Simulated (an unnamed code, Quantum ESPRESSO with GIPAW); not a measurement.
# From a shielding tensor to span, skew and asymmetry: 1H in AlO(OH)

A GIPAW calculation (PBEsol, plane-wave PAW, Quantum ESPRESSO with GIPAW in a patched development version; no macroscopic shape term) gives this shielding tensor, in ppm and Cartesian axes, for one H site of AlO(OH) (atom 7; centred between two O, which may be the mean of two off-centre places; site symmetry 2/m):

```
     16.560      -18.736        0.000
    -18.848        1.850        0.000
      0.000        0.000      -12.362
```

The cell is the Pnnm form of a database entry, atoms relaxed, static and at 0 K.

Reference lines, from the same functional and files: 1H: δ = (29.71 − σ) / 1.204, zero at TMS, fitted to 11 measured values, from Ca(BH4)2, Ca(OH)2, CsH2PO4, LiBH4, LiH, MgH2, NaH, NaOH and NH4H2PO4, with a scatter of 0.61 ppm r.m.s., with σ taken with the shape term of a sphere (9.9 ppm here). Kinds of site that fitted badly were split off after the misses were seen, so the scatter is that of the points kept.

**Task.** Find the isotropic shielding, the principal values, span and skew, and the reduced anisotropy and asymmetry, and turn them into shifts.

1. The isotropic value is a third of the trace: (16.560 + 1.850 − 12.362) / 3 = 2.02 ppm.

2. Line positions depend to first order on the symmetric part alone, (σ + σᵀ)/2. The antisymmetric part, at most 0.06 ppm here, drops out. Less the isotropic value, the symmetric part is

```
     14.544      -18.792        0.000
    -18.792       -0.166        0.000
      0.000        0.000      -14.378
```

3. For this traceless matrix D, let p = tr(D²)/6 = 187.4 and q = det(D)/2 = 2556. With φ = arccos(q / p^(3/2)) / 3 = 1.68°, the eigenvalues are 2√p cos(φ + 120°·m): 27.37, -12.99 and -14.38. So σ11 = -12.36, σ22 = -10.98 and σ33 = 29.39 ppm.

4. Span Ω = σ33 − σ11 = 41.75 ppm. Skew κ = 3(σ_iso − σ22)/Ω = 0.93.

5. In the Haeberlen order, zz is the value farthest from σ_iso (29.39), yy the nearest (-10.98). The reduced anisotropy is σ_zz − σ_iso = 27.37 ppm and η = (σ_yy − σ_xx)/(σ_zz − σ_iso) = 0.05.

6. On the shift scale δ = (29.71 − σ − 9.88) / 1.204: δ_iso = 14.80 ppm, δ11 = 26.74, δ22 = 25.59, δ33 = -7.93 ppm. From the shielding alone, a static powder pattern of a rigid site has its edges at δ11 and δ33 and its peak at δ22; dipolar couplings among these abundant spins would blur it. The line's scatter, 0.61 ppm, is the least error to expect on δ_iso. The slope was fitted to isotropic values, so its use on principal values is an assumption. The sphere's term is a rough estimate taken as isotropic; its anisotropy can move the principal values by a few ppm, most in hexagonal and trigonal cells, where this build's susceptibility is unreliable.

Measured cost of this study's runs, whether or not they are used above (PBEsol, AlHO2, 8 atoms, k-mesh 4×3×5, cutoff 55 Ry), all on 4 MPI ranks of Intel Xeon Platinum 8559C (Emerald Rapids), shared host:

| program | run | wall time |
| --- | --- | --- |
| Quantum ESPRESSO | SCF | 22 s |
| Quantum ESPRESSO's gipaw.x | NMR shieldings | 61 s |

Each time is that of one step. Some steps read the files of earlier runs, which need not all be listed here.

[Banner, clock, file and message-heading lines were taken out of the pw.x and gipaw.x logs.]

[Logs are printed without paths, hosts, clocks, repeated set-up lines and the standing remarks that a program may print on its own settings, such as how far it seeks lower states.]

[Hosts, paths, dates, database ids (printed as entryN), source tags and the programs' standing remarks are cut or masked in the printed files.]

[This study's Quantum ESPRESSO runs used a patched development version (8.0dev).]
